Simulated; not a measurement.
# The vacancy V_P in SrCd2P2 (P-3m1) at charge 0, part 2 of 2

One charge state (0) of a vacancy in SrCd2P2 (P-3m1), run in a cell of 40 host atoms with 1 P taken out.

Plane-wave PAW DFT, PBEsol; relaxation and single points of a defect supercell.

So far: Starting point; Relaxing the atoms, PBEsol.

### 3. Single point on the relaxed structure

Level of this step: plane-wave PAW DFT, PBEsol; single point of a neutral defect supercell on the structure relaxed with PBEsol.

The relaxed structure is kept and the sampling changed to a 2×2×2 shifted mesh. This run also reports how far each state near the gap is spread, and the spin density at the nuclei.

The sampling is now a 2×2×2 shifted mesh.

The input, q0_M1.point/input.yaml:

```yaml
crystal:
  checkpoint: "../q0_M1.relax.run"
  host: checkpoint
basis:
  ecutwfc: 420
  xc_grid: 2
hamiltonian:
  xc: pbesol
kpoints:
  mp_grid: { grid: [2, 2, 2], shift: [0.5, 0.5, 0.5] }
magnetization:
  spin_polarized: true
  initial_magnetization: 1
  spin_locking: { lock_magnetization: hard }
scf:
  occupations: { method: fermi_dirac, width: 0.01 }
  max_iter: 100
output:
  forces: true
  eigenvalues: true
  charged_corrections:
    epsilon: [12.06, 12.06, 10.95]
    static_epsilon: [18.72, 18.72, 23.6]
    defect_position: [0.333333, 0.666667, 0.372837]
  eigenstates: { localisation: true }
  populations: true
  efg: {}
checkpoint:
  read: "../q0_M1.relax.run"
  write: "../q0_M1.point.run"
  compress: false
  write_wavefunctions: false
  write_every: 100000
```

Command:

```bash
$ dft run input.yaml --threads 4 --pin off --max-ram 6594MiB --backend cpu --events-out ev --progress --plain --runs-dir out
```

Numbers of over 12 decimals in the logs are rounded to 6 here.

Log:

```text
[...]
crystal.checkpoint: the structure is that of <dir>, a `relax` run, at its step 6: its result, under pbesol at a charge of 0 e; 39 atoms read, 0 with a starting moment; crystal.structure_sha256 for this input is
Sr, Cd: output.efg is read without spin–orbit coupling, which moves field gradients at and beside such atoms by some per cent and up to a factor of two; PAW files take it under magnetization.noncollinear and magnetization.spin_orbit
[...]
Crystal: 39 atoms, lattice volume = 924.281 Å³
Basis set: ecut = 420 eV, 18007 PW (Γ), exchange–correlation on 120×120×200 points (8 copies of the dense FFT grid, shifted against one another)
Bands: 286, of which v1, the nominal top of the filled ones, is band 238 counted from 1 (237 counted from 0)
Symmetry: 1 space group operations
[...]
k-points: 4 of 8 (time reversal used)
[...]
Stability of the state it starts from, as read at its close in the collinear treatment: not read negative (Ritz values of 1 − χ₀K, real part plus size of imaginary part, from 1.1 to 1.8, by its mixing steps under no symmetry); [...]
Starting moments: Σ|m| = 1 μB on 39 of 39 sites; this step starts from the density that it was given
[...]
iter 1 solved again at ethr=4.23e-4 eV; its pass at ethr=3.10e-3 eV (dr2=2.01e0 eV) is discarded
[...]
SCF iter  10: F=-170004.879641 eV  HF=-170004.879641 eV  |F-HF|=4.69e-9  |Δ(HF+E_count)|=   1.02e-8  Δρ=5.93e-7 (↑5.89e-7 ↓5.93e-7)  dr2=1.65e-8  dr2_m=9.45e-11  M=1.000 μB ∫|m|=1.029 μB  ethr=2.11e-11  ⟨swp⟩=3.2  Hψ=6122  notcnv=0
SCF 1 converged in 10 iterations: F = -170004.879641 eV  dr2 = 1.65e-8
[...]
SCF converged after 10 iterations
[...]
Magnetization: 1.0000 μB (238.0000 up, 237.0000 down)
Absolute magnetization: 1.0344 μB (∫|ρ↑−ρ↓|, with the PAW one-centre terms)
[...]
Per-site moments (μB) at R_I (Å): [(0.010651, 1.247955), (0.036003, 1.096851), (0.0011545, 1.102958), [... 36 left out ...]
Free energy (F): -170004.879641 eV
[...]
Internal energy: -170004.879631 eV  (E = F + TS)
E sigma→0 (E₀):  -170004.879636 eV
Entropy (-TS):   -0.000010 eV (-0.000 meV/atom)
Fermi energy:    10.616133 (↑ 10.785096, ↓ 9.983257) eV
[...]
--- Forces (eV/Å), atoms counted from 1 ---
  atom   1  Sr    -0.00620459     0.00413595     0.00317417
  atom   2  Cd    -0.00374375     0.30150257     0.24946439
  [... 7 atoms left out ...]
  atom  10  P      0.02083518    -0.02366270     1.06228989
  [... 1 atom left out ...]
  atom  12  Cd     0.24888940    -0.14276661     0.25816351
  atom  13  Cd    -0.00057036     0.00079577     0.38236900
  [... 1 atom left out ...]
  atom  15  Sr     0.13477262     0.10318551    -0.67487853
  [... 3 atoms left out ...]
  atom  19  P      0.00370060    -0.00263032     1.01530089
  [... 5 atoms left out ...]
  atom  25  Sr    -0.02115370    -0.16893512    -0.67638785
  [... 5 atoms left out ...]
  atom  31  Cd    -0.26380070    -0.14757127     0.24873676
  [... 3 atoms left out ...]
  atom  35  Sr    -0.17326585     0.09988705    -0.68888168
  [... 3 atoms left out ...]
  atom  39  P      0.03152919    -0.00602131     1.06249013
  max |Σ_I F_I| component: 1.34e-5 eV/Å
--- PAW observables at the nuclei: V_zz in 10²¹ V/m², potentials from the cell's mean, atoms counted from 1 ---
  [... 2 lines on atoms farther from the defect left out ...]
  atom   2  Cd V_zz =    +6.458316   η = 0.0764   by run symmetry: allowed
            electrostatic potential = -7706.006186 V   contact ρ = 1034405.714150 e/Å³   contact ρ_s (e/Å³): all electrons +7.205822, valence +7.139132
  [... 14 lines on atoms farther from the defect left out ...]
  atom  10  P  V_zz =    +1.953810   η = 0.4688   by run symmetry: allowed
[...]
atom  12  Cd V_zz =    +7.299035   η = 0.0272   by run symmetry: allowed
[...]
atom  13  Cd V_zz =    -0.431374   η = 0.4059   by run symmetry: allowed
[...]
atom  15  Sr V_zz =    +3.429414   η = 0.2777   by run symmetry: allowed
[...]
atom  19  P  V_zz =    +1.969557   η = 0.6917   by run symmetry: allowed
[...]
atom  25  Sr V_zz =    +3.429853   η = 0.2773   by run symmetry: allowed
[...]
atom  31  Cd V_zz =    +6.466368   η = 0.0745   by run symmetry: allowed
[...]
atom  35  Sr V_zz =    +3.462282   η = 0.5179   by run symmetry: allowed
[...]
atom  39  P  V_zz =    +1.954387   η = 0.4682   by run symmetry: allowed
[...]
--- Band table (eV; the first three rows and the last of 8) ---
[...]
[... further k-points left out ...]
--- Löwdin populations: 39 sites ---
  site symbol       q [e]    m [muB]
     0     Sr      8.4633     0.0058
     1     Cd     19.0525     0.0820
  [... 7 atoms left out ...]
     9      P      6.5094     0.0104
  [... 1 atom left out ...]
    11     Cd     19.0614     0.0760
    12     Cd     19.0121     0.0255
  [... 1 atom left out ...]
    14     Sr      8.5033     0.0147
  [... 3 atoms left out ...]
    18      P      6.5060     0.0076
  [... 5 atoms left out ...]
    24     Sr      8.5033     0.0147
  [... 5 atoms left out ...]
    30     Cd     19.0524     0.0819
  [... 3 atoms left out ...]
    34     Sr      8.5124     0.0295
  [... 3 atoms left out ...]
    38      P      6.5095     0.0104
  spilling = 0.014782 (of n_electrons = 475.000000)
```

The job ended after 2.7 min (4 threads of Arm Neoverse V2, shared host; peak memory 5 GiB; 11 min of CPU time).

The column dr2 measures how far the density is from self-consistency, as an energy; F and HF (Harris–Foulkes) agree once it is small.

Under PBEsol at a 2×2×2 shifted mesh the largest force component on this structure is 1.09 eV/Å, so it isn't at rest in these settings.

From eigenstates.tsv, first k-point; energies on the run's zero. The participation number counts the atoms that a state is spread over, of 39; bands count from 0.

```csv
spin,band,energy (eV),occupation,participation,largest share on,share
down,231,8.424,1.00,21.4,P29,0.10
down,232,8.502,1.00,22.8,P38,0.10
down,233,8.574,1.00,17.4,P5,0.12
down,234,8.679,1.00,17.6,P23,0.13
down,235,8.887,1.00,24.2,P23,0.07
down,236,9.435,1.00,14.9,Cd13,0.12
down,237,10.532,0.00,11.7,Cd31,0.18
down,238,11.128,0.00,27.8,Cd12,0.07
down,239,11.213,0.00,25.2,Cd12,0.08
down,240,11.369,0.00,32.2,P24,0.05
down,241,11.437,0.00,32.1,Sr35,0.05
up,232,8.490,1.00,22.6,P38,0.10
up,233,8.552,1.00,17.7,P5,0.12
up,234,8.659,1.00,18.0,P23,0.12
up,235,8.864,1.00,24.3,P23,0.07
up,236,9.335,1.00,15.7,Cd13,0.11
up,237,10.371,1.00,11.2,Cd31,0.19
up,238,11.043,0.00,20.8,Cd12,0.11
up,239,11.130,0.00,25.8,Sr25,0.08
up,240,11.335,0.00,32.3,P24,0.06
up,241,11.410,0.00,30.6,Cd27,0.06
up,242,11.440,0.00,28.3,P10,0.07
```

Valence electrons by atom (Löwdin), nearest atoms first, with the excess over far atoms of the same element, which can also hold differences between inequivalent host sites (the log counts sites from 0):

```csv
atom,distance from the centre (Å),electrons,excess
Cd13,2.59,19.012,0.142
Cd31,2.64,19.052,0.182
Cd12,2.64,19.061,0.191
Cd2,2.64,19.053,0.182
Sr25,3.26,8.503,0.043
Sr35,3.27,8.512,0.052
Sr15,3.27,8.503,0.043
P39,4.24,6.509,0.015
```

The atoms' spheres hold 0.38 of the 1 μB, none over 0.04 μB.

Isotropic hyperfine couplings from the contact spin densities (Fermi contact term with core polarisation, no dipolar part), the largest:

```csv
atom,isotope,distance from the centre (Å),contact spin density (e/Å³),A (MHz)
Cd12,111Cd,2.64,7.52,-1060.4
Cd2,111Cd,2.64,7.21,-1016.6
Cd31,111Cd,2.64,7.20,-1015.9
Cd13,111Cd,2.59,1.94,-273.6
P4,31P,4.31,0.820,220.1
P33,31P,4.31,0.820,220.1
Cd27,111Cd,6.26,1.55,-218.9
Cd21,111Cd,5.06,1.06,-149.5
P23,31P,4.30,0.539,144.7
P10,31P,4.24,0.423,113.5
```

From the caveats of place-levels on the PBEsol run of this state at a 2×2×2 shifted mesh, each cut to its opening words:

- charge 0 (1 μB): a band-filling correction moves a carrier to the host's band edge, which changes its energy by -0.178 eV
- charge 0 (1 μB): its alignment with the host at atomic sites is doubtful: the mean over the far sites moves by +0.1352 eV from their farther parts to their nearer, more than [...]
- charge 0 (1 μB): its sublattices stand up to 0.0434 Å off the host's, which by the two runs' forces adds about +0.08 eV to its energy against the host's, and moves the band [...]
- charge 0 (1 μB): its displacements don't fall off away from the defect: farther atoms stand 0.067 Å off the host's places
- charge 0 (1 μB): its moments are held at its close (magnetization.spin_locking), by a field of 0.084 eV a Bohr magneton, and its energy and levels are of the state that this [...]

### 4. Outcome

* charge: 0
* total moment: 1.00 μB, locked in the input
* energy gained in the first finished relaxation of this state as set up: 1.30 eV, from the randomly displaced start
* largest displacement from the ideal sites: 0.24 Å
* atoms nearest to the centre: Cd 2.59, Cd 2.64, Cd 2.64, Cd 2.64, Sr 3.26, Sr 3.27, Sr 3.27 Å
* states at the filling edge: highest filled above lowest empty

What this shows: At charge 0 the cell relaxes by 1.30 eV from its start (a figure that depends in part on that start) in its first finished relaxation; after the last one (PBEsol) atoms stand up to 0.24 Å from the ideal sites. place-levels (PBEsol) holds charge 0 at 1 μB, and puts (+1/0) at 0.85 eV (with band filling) above the valence top, with a gap of 0.69 eV. The energy fell by 1.297 eV from the randomly displaced start; against the sites as typed, P24 ends farthest off, by 0.24 Å, once the mean shift is taken out. Under PBEsol at a 2×2×2 shifted mesh, the highest filled level lies above the lowest empty one, over k-points or spin channels, under a smearing of 0.01 eV. Under PBEsol at a 2×2×2 shifted mesh, the place-levels run that reads this state adds a band-filling term of -0.18 eV, which it does where it finds carriers beyond a band edge of the host. Under PBEsol the spin or a carrier reads as spread out; as far as it is, those hyperfine couplings shrink as the cell grows and aren't those of a centre alone. Limits: the images are only 8.6 Å apart; PBEsol makes the gap too small and tends to spread out bound carriers; spin–orbit coupling, which can matter with heavy atoms, is left out; force components of up to 1.09 eV/Å remain in a run at the final settings.

[Logs are printed without paths, hosts, clocks, repeated set-up lines and the standing remarks that a program may print on its own settings, such as how far it seeks lower states.]

[Hosts, paths, dates, database ids (printed as entryN), source tags and the programs' standing remarks are cut or masked in the printed files.]

[A defect's name tells the site on which it was built; relaxed atoms can leave that site.]

[For some hosts the program warned that the k-mesh of the response run may be too coarse for force constants and the static dielectric constant; such warnings are not shown here.]
